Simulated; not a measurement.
# How fast states decay through Ag3SI

How good a tunnel barrier is Ag3SI, and along which direction does it leak most?

Method: PBE DFT, plane waves, PAW files, in the first sound run; inputs show where later runs differ.

This is a report of a sequence of runs, with most program output left out.

## Step 1: The starting structure

The structure is trigonal, space group R3 (No. 146). Conventional cell: a = 7.006 Å, b = 7.006 Å, c = 8.601 Å, α = 90.00°, β = 90.00°, γ = 120.00°. Nearest to Ag lie 2 S at 2.57 to 2.61 Å and 2 I at 3.02 to 3.24 Å and 4 Ag at 3.12 to 3.13 Å. S has 6 Ag at 2.57 to 2.61 Å nearest. Nearest to I lie 6 Ag at 3.02 to 3.24 Å. Farther neighbours and most contacts between anions are not listed.

## Step 2: Band edges

The energy window and the wavevectors of the next steps follow from the band edges, so these are searched first, off the mesh as well.

input.yaml reads:

```yaml
crystal:
  lattice:
    - [3.5028659233, 2.0223805838, 2.8668677286]
    - [-3.5028659233, 2.0223805838, 2.8668677286]
    - [0.0, -4.0447611675, 2.8668677286]
  atoms:
    - { symbol: Ag, position: [0.027087, 0.381919, 0.525981] }
    - { symbol: Ag, position: [0.381919, 0.525981, 0.027087] }
    - { symbol: Ag, position: [0.525981, 0.027087, 0.381919] }
    - { symbol: S, position: [0.530804, 0.530804, 0.530804] }
    - { symbol: I, position: [0.998208, 0.998208, 0.998208] }
kpoints:
  mp_grid: { grid: [5, 5, 5] }
  band_path: { path: [VBM, CBM], npoints: 30 }
scf:
  occupations: { method: fixed }
hamiltonian:
  xc: pbe
output:
  eigenvalues: true
```

Launch:

```sh
$ dft run input.yaml --threads 2 --pin off --max-ram 4096MiB --backend cpu --events-out ev --progress --plain --runs-dir out
```

Wall time 2.3 min (2 threads of Arm Neoverse N1, shared host); peak memory 0.4 GiB.

This step gave:

```
free energy         : -31187.0774 eV
Fermi energy        : 9.339 eV
gap on the k-mesh   : 0.5223 eV
gap on path         : 0.4903 eV, by band count; negative where bands overlap
direct gap on path  : 0.8375 eV
edge places on path : 0, 0.6997 1/A along the path
```

Electronic bands along the path, in eV, zero at the Fermi level (highest filled level under fixed occupations); # counts the bands kept:

```tsv
point	#18	#19	#20	#21	#22	#23	#24	#25
VBM	-1.38	-0.98	-0.57	0.03	2.38	3.07	4.68	4.84
halfway	-1.43	-1.30	-0.54	-0.21	1.91	3.02	3.46	5.38
CBM	-2.00	-0.49	-0.32	-0.32	0.52	2.39	2.39	7.11
```

The searched edges give 0.490 eV, under the 0.522 eV of the mesh, which misses an edge.

## Step 3: Decaying states in the gap

This step: PBE DFT, plane waves, PAW files; complex bands by layer matching along the plane's normal.

The same crystal is laid in a cell whose first two vectors span the (101) plane (indices of the standard conventional cell, whose axes can be ordered otherwise than in the bulk input). At fixed energy and wavevector in the plane the solver finds all kz, real and complex. A few wavevectors are listed, (0, 0), (-0.1042, -0.3333) and (0.4271, -0.1042) in units of the plane's reciprocal vectors; the slowest state needn't be among them.

input.yaml reads:

```yaml
crystal:
  lattice:
    - [4.9577236183, 0.0, 0.0]
    - [0.0078431403, 4.9577174144, 0.0]
    - [-0.0078431403, -0.0078307422, 4.95771123]
  atoms:
    - { symbol: Ag, position: [0.618081, 0.474019, 0.027087] }
    - { symbol: Ag, position: [0.474019, 0.972913, 0.381919] }
    - { symbol: Ag, position: [0.972913, 0.618081, 0.525981] }
    - { symbol: S, position: [0.469196, 0.469196, 0.530804] }
    - { symbol: I, position: [0.001792, 0.001792, 0.998208] }
kpoints:
  mp_grid: { grid: [5, 5, 5] }
scf:
  occupations: { method: fixed }
hamiltonian:
  xc: pbe
output:
  eigenvalues: true
  transmission:
    leads: [[0, 0]]
    kpoints: [[0.0, 0.0], [-0.1042, -0.3333], [0.4271, -0.1042]]
    e_range: [-1.0, 1.49]
    de: 0.05
```

Run time: 97 s. Hardware: 2 threads; peak memory 0.7 GiB.

Numbers from this step:

```yaml
level_to_which_the_leads_are_filled: 0.2611 eV from the Fermi level
decay_constant_at_the_filling_level_zone_centre: 0.08778 Å⁻¹
decay_constant_at_the_filling_level_slowest_listed_point: 0.0878 Å⁻¹
```

K parallel (0, 0); values up to 1.5 1/Å, a degenerate pair printed once or twice; energies at which all values exceed this have no row. The Im kz of the slowest decaying states by energy, zero at the highest filled level on the SCF mesh:

```tsv
energy (eV)	decay 1 (Å⁻¹)	decay 2 (Å⁻¹)	decay 3 (Å⁻¹)	decay 4 (Å⁻¹)
-1.000	0.108	0.202	0.380	0.614
-0.900	0.224	0.372	0.555	0.691
-0.750	0.224	0.356	0.497	0.700
-0.650	0.203	0.341	0.461	0.705
-0.500	0.0901	0.287	0.404	0.712
-0.400	0.207	0.369	0.716	1.13
-0.250	0.0868	0.163	0.290	0.321
-0.150	0.0904	0.306	0.341	0.729
0.000	0.0984	0.350	0.390	0.717
0.100	0.0977	0.371	0.414	0.706
0.200	0.0923	0.389	0.433	0.699
0.350	0.0742	0.369	0.452	0.457
0.450	0.0506	0.349	0.470	0.496
0.600	0.331	0.487	0.546	0.685
0.700	0.320	0.498	0.575	0.683
0.850	0.306	0.512	0.615	0.679
0.950	0.297	0.521	0.640	0.677
1.100	0.282	0.535	0.673	0.677
1.200	0.273	0.546	0.671	0.701
1.350	0.257	0.563	0.667	0.730
1.450	0.246	0.577	0.664	0.708
```

K parallel (0, 0). Table of Re kz of states that move upwards by energy, zero at the highest filled level on the SCF mesh:

```tsv
energy (eV)	channel 1 (Å⁻¹)	channel 2 (Å⁻¹)
-1.000	-0.306	-
-0.900	-0.612	-0.245
-0.750	-0.462	-0.175
-0.650	-0.386	-0.132
-0.550	-0.299	-0.0831
-0.400	-0.420	-0.0787
-0.300	-0.131	0.0296
-0.200	-	-
-0.050	-	-
0.000	-	-
0.050	-	-
0.150	-	-
0.300	-	-
0.400	-	-
0.500	-	-
0.650	0.0734	-
0.750	0.102	-
0.850	0.126	-
1.000	0.160	-
1.100	0.180	-
1.200	0.201	-
1.350	0.230	-
1.450	0.249	-
```

K parallel (-0.1042, -0.3333); values up to 1.5 1/Å, a degenerate pair printed once or twice; energies at which all values exceed this have no row. Table of Im kz of the slowest decaying states by energy, zero at the highest filled level on the SCF mesh:

```tsv
energy (eV)	decay 1 (Å⁻¹)	decay 2 (Å⁻¹)	decay 3 (Å⁻¹)	decay 4 (Å⁻¹)
-1.000	0.102	0.193	0.776	0.810
-0.900	0.0305	0.0827	0.146	0.241
-0.750	0.0247	0.116	0.127	0.275
-0.650	0.0899	0.0969	0.287	0.786
-0.500	0.120	0.151	0.295	0.714
-0.400	0.102	0.107	0.204	0.295
-0.250	0.215	0.252	0.297	0.620
-0.150	0.240	0.271	0.295	0.589
0.000	0.203	0.296	0.335	0.551
0.100	0.185	0.264	0.315	0.367
0.200	0.265	0.303	0.335	0.393
0.350	0.331	0.348	0.362	0.427
0.450	0.360	0.372	0.378	0.445
0.600	0.390	0.400	0.405	0.459
0.700	0.400	0.412	0.427	0.449
0.850	0.402	0.425	0.431	0.458
0.950	0.401	0.418	0.419	0.454
1.100	0.369	0.396	0.415	0.444
1.200	0.346	0.391	0.409	0.435
1.350	0.319	0.381	0.397	0.420
1.450	0.304	0.372	0.389	0.408
```

K parallel (0.4271, -0.1042); values up to 1.5 1/Å, a degenerate pair printed once or twice; energies at which all values exceed this have no row. Table of Im kz of the slowest decaying states by energy, zero at the highest filled level on the SCF mesh:

```tsv
energy (eV)	decay 1 (Å⁻¹)	decay 2 (Å⁻¹)	decay 3 (Å⁻¹)	decay 4 (Å⁻¹)
-1.000	0.0962	0.128	0.615	0.769
-0.800	0.0649	0.121	0.137	0.170
-0.600	0.103	0.173	0.225	0.411
-0.400	0.0544	0.305	0.305	0.364
-0.200	0.108	0.357	0.366	0.372
0.000	0.0696	0.360	0.401	0.408
0.200	0.192	0.212	0.363	0.422
0.400	0.273	0.279	0.364	0.436
0.600	0.328	0.332	0.364	0.444
0.800	0.361	0.372	0.377	0.447
1.000	0.356	0.397	0.409	0.446
1.200	0.348	0.393	0.426	0.441
1.400	0.337	0.377	0.422	0.431
```

At the listed wavevectors the last open channel is at +0.00 eV and the next at +0.55 eV on the grid. At +0.25 eV, the grid energy nearest the filling level (the middle of the gap on the SCF mesh), the slowest state at the listed wavevectors decays with κ = 0.0878 Å⁻¹, its amplitude falling by e over 11 Å. Through 1 nm of this crystal that state's transmission falls by exp(−2 × 0.0878 Å⁻¹ × 10 Å) = 0.17.

## Step 4: Decay over the two-dimensional zone

The listed points could miss the slowest state, so one energy near mid-gap is solved on a mesh of 8×8.

Edit input.yaml of step 3 so:

```diff
@@ -19,6 +19,2 @@
   eigenvalues: true
-  transmission:
-    leads: [[0, 0]]
-    kpoints: [[0.0, 0.0], [-0.1042, -0.3333], [0.4271, -0.1042]]
-    e_range: [-1.0, 1.49]
-    de: 0.05
+  transmission: { leads: [[0, 0]], kmesh: [8, 8], e_range: [0.25, 0.26], de: 0.05 }
```

It took 1.9 min on 2 threads; peak memory 0.75 GiB; 3.3 min of CPU time.

This step gave:

```yaml
least_decay_constant_on_the_mesh: 0.0878 Å⁻¹
```

Slowest decay constant (1/Å; 0 where a channel is open) over k1 and k2. At 0.2500 eV from the Fermi level.

Values, 8 rows by 8 columns:
```
0.192 0.211 0.242 0.337 0.230 0.300 0.222 0.241
0.182 0.214 0.257 0.303 0.288 0.274 0.243 0.225
0.207 0.234 0.295 0.223 0.212 0.248 0.264 0.234
0.224 0.214 0.263 0.190 0.088 0.190 0.263 0.214
0.207 0.234 0.264 0.248 0.212 0.223 0.295 0.234
0.182 0.225 0.243 0.274 0.288 0.303 0.257 0.214
0.192 0.241 0.222 0.300 0.230 0.337 0.242 0.211
0.209 0.194 0.192 0.301 0.232 0.301 0.192 0.194
```
Columns: k1 (b1) from -0.5 to 0.375; rows upwards: k2 (b2) from -0.5 to 0.375.

The least value on the mesh is 0.0878 Å⁻¹ at +0.25 eV. At that energy the listed points give about 0.0878 Å⁻¹ by interpolation, so the mesh holds no clearly slower state.

## Step 5: The same cell, other settings

This step: PBE DFT, plane waves, PAW files; complex bands by layer matching along the plane's normal; changed: scf.occupations.method = "cold", scf.occupations.width = 0.025.

This run repeats an earlier one, its twin (the complex run, plane (101)), with two settings changed (scf.occupations.method, scf.occupations.width; files written aside). It is meant to test how much rests on the smearing. Where the input is shown as a difference, that is against the step before, not the twin.

input.yaml, the sections that differ from step 4:

```yaml
scf:
  occupations: { method: cold, width: 0.025 }
output:
  eigenvalues: true
  transmission:
    leads: [[0, 0]]
    kpoints: [[0.0, 0.0], [-0.1042, -0.3333], [0.4271, -0.1042]]
    e_range: [-1.0, 1.49]
    de: 0.05
# crystal, kpoints, hamiltonian: as in step 4
```

It took 97 s on 2 threads; peak memory 0.71 GiB; 2.8 min of CPU time.

Numbers from this step:

* Fermi energy: 9.618 eV
* level to which the leads are filled: 0 eV from the Fermi level
* decay constant at the filling level, zone centre: 0.08449 Å⁻¹
* decay constant at the filling level, slowest listed point: 0.0845 Å⁻¹

K parallel (0, 0); values up to 1.5 1/Å, a degenerate pair printed once or twice; energies at which all values exceed this have no row. Table of Im kz of the slowest decaying states by energy, zero at the Fermi level:

```tsv
energy (eV)	decay 1 (Å⁻¹)	decay 2 (Å⁻¹)	decay 3 (Å⁻¹)	decay 4 (Å⁻¹)
-1.000	0.220	0.352	0.487	0.701
-0.900	0.193	0.336	0.450	0.706
-0.750	0.0747	0.256	0.393	0.713
-0.650	0.222	0.361	0.718	1.14
-0.500	0.0837	0.242	0.297	0.307
-0.400	0.0929	0.316	0.353	0.731
-0.250	0.0987	0.357	0.398	0.713
-0.150	0.0966	0.377	0.420	0.704
0.000	0.0845	0.401	0.446	0.696
0.100	0.0687	0.362	0.461	0.466
0.200	0.0396	0.345	0.474	0.507
0.350	0.328	0.490	0.555	0.685
0.450	0.317	0.500	0.583	0.682
0.600	0.303	0.515	0.623	0.679
0.700	0.294	0.524	0.647	0.676
0.850	0.280	0.538	0.673	0.684
0.950	0.270	0.549	0.670	0.707
1.100	0.254	0.567	0.666	0.730
1.200	0.242	0.582	0.663	0.691
1.350	0.224	0.586	0.601	0.659
1.450	0.210	0.521	0.610	0.655
```

K parallel (0, 0). The Re kz of states that move upwards by energy, zero at the Fermi level:

```tsv
energy (eV)	channel 1 (Å⁻¹)	channel 2 (Å⁻¹)
-1.000	-0.440	-0.163
-0.950	-0.403	-0.141
-0.850	-0.319	-0.0952
-0.800	-0.267	-0.0605
-0.750	-0.577	-0.196
-0.650	-0.359	-0.0528
-0.600	-0.217	-0.00714
-0.550	-	-
-0.450	-	-
-0.400	-	-
-0.350	-	-
-0.250	-	-
-0.200	-	-
-0.150	-	-
-0.050	-	-
0.000	-	-
0.050	-	-
0.150	-	-
0.200	-	-
0.250	0.0164	-
0.300	0.0477	-
0.400	0.0823	-
0.450	0.0963	-
0.500	0.109	-
0.600	0.133	-
0.650	0.144	-
0.700	0.155	-
0.800	0.176	-
0.850	0.186	-
0.900	0.196	-
1.000	0.216	-
1.050	0.226	-
1.100	0.235	-
1.200	0.254	-
1.250	0.264	-
1.300	0.273	-
1.400	0.292	-
1.450	0.301	-
```

K parallel (-0.1042, -0.3333); values up to 1.5 1/Å, a degenerate pair printed once or twice; energies at which all values exceed this have no row. Table of Im kz of the slowest decaying states by energy, zero at the Fermi level:

```tsv
energy (eV)	decay 1 (Å⁻¹)	decay 2 (Å⁻¹)	decay 3 (Å⁻¹)	decay 4 (Å⁻¹)
-1.000	0.113	0.113	0.279	0.815
-0.900	0.0620	0.108	0.289	0.771
-0.800	0.121	0.135	0.294	0.723
-0.700	0.0621	0.112	0.195	0.295
-0.600	0.0719	0.180	0.233	0.295
-0.500	0.224	0.258	0.297	0.610
-0.400	0.243	0.276	0.291	0.581
-0.300	0.184	0.292	0.327	0.556
-0.200	0.158	0.254	0.311	0.361
-0.100	0.252	0.296	0.331	0.388
0.000	0.304	0.328	0.350	0.412
0.100	0.340	0.355	0.367	0.433
0.200	0.367	0.379	0.383	0.449
0.250	0.378	0.390	0.390	0.454
0.350	0.394	0.404	0.411	0.457
0.450	0.401	0.415	0.434	0.446
0.550	0.402	0.424	0.434	0.459
0.650	0.401	0.420	0.422	0.455
0.750	0.393	0.398	0.415	0.449
0.850	0.362	0.395	0.414	0.441
0.950	0.340	0.390	0.407	0.432
1.050	0.323	0.383	0.399	0.422
1.150	0.307	0.374	0.391	0.411
1.250	0.292	0.363	0.382	0.398
1.350	0.277	0.351	0.373	0.383
1.450	0.262	0.336	0.364	0.368
```

K parallel (0.4271, -0.1042); values up to 1.5 1/Å, a degenerate pair printed once or twice; energies at which all values exceed this have no row. Table of Im kz of the slowest decaying states by energy, zero at the Fermi level:

```tsv
energy (eV)	decay 1 (Å⁻¹)	decay 2 (Å⁻¹)	decay 3 (Å⁻¹)	decay 4 (Å⁻¹)
-1.000	0.0797	0.161	0.196	0.466
-0.800	0.0881	0.227	0.251	0.384
-0.600	0.102	0.334	0.337	0.359
-0.400	0.0724	0.358	0.382	0.389
-0.200	0.106	0.149	0.361	0.410
0.000	0.229	0.242	0.364	0.429
0.200	0.298	0.300	0.365	0.440
0.400	0.346	0.351	0.363	0.445
0.600	0.359	0.388	0.388	0.447
0.800	0.353	0.397	0.419	0.444
1.000	0.344	0.388	0.426	0.437
1.200	0.332	0.366	0.417	0.426
1.400	0.317	0.325	0.396	0.422
```

The filling level or the zero moved, so the decay constant is read at +0.00 eV here and at +0.25 eV in the twin, and the two can't be compared directly.

## Step 6: Summary of results

```yaml
band_gap: 0.490 eV
least_decay_constant_at_mid_gap_normal_to_101: 0.0878 Å⁻¹
least_decay_constant_on_a_mesh_normal_to_101: 0.0878 Å⁻¹
```

**Reading.** With PBE, the slowest decay at the wavevectors tried is κ = 0.0878 Å⁻¹, normal to (101). Through such a film the transmission near mid-gap falls as exp(−2κd), a factor of ten every 13 Å. A free electron under a barrier of half the gap would need a mass of 0.12 mₑ to decay at this rate. A semilocal functional narrows gaps, while spin-orbit coupling, left out here, narrows them in compounds of heavy elements, so the error in κ can go either way.

[Logs are printed without paths, hosts, clocks, repeated set-up lines and the standing remarks that a program may print on its own settings, such as how far it seeks lower states.]

[Hosts, paths, dates, database ids (printed as entryN), source tags and the programs' standing remarks are cut or masked in the printed files.]
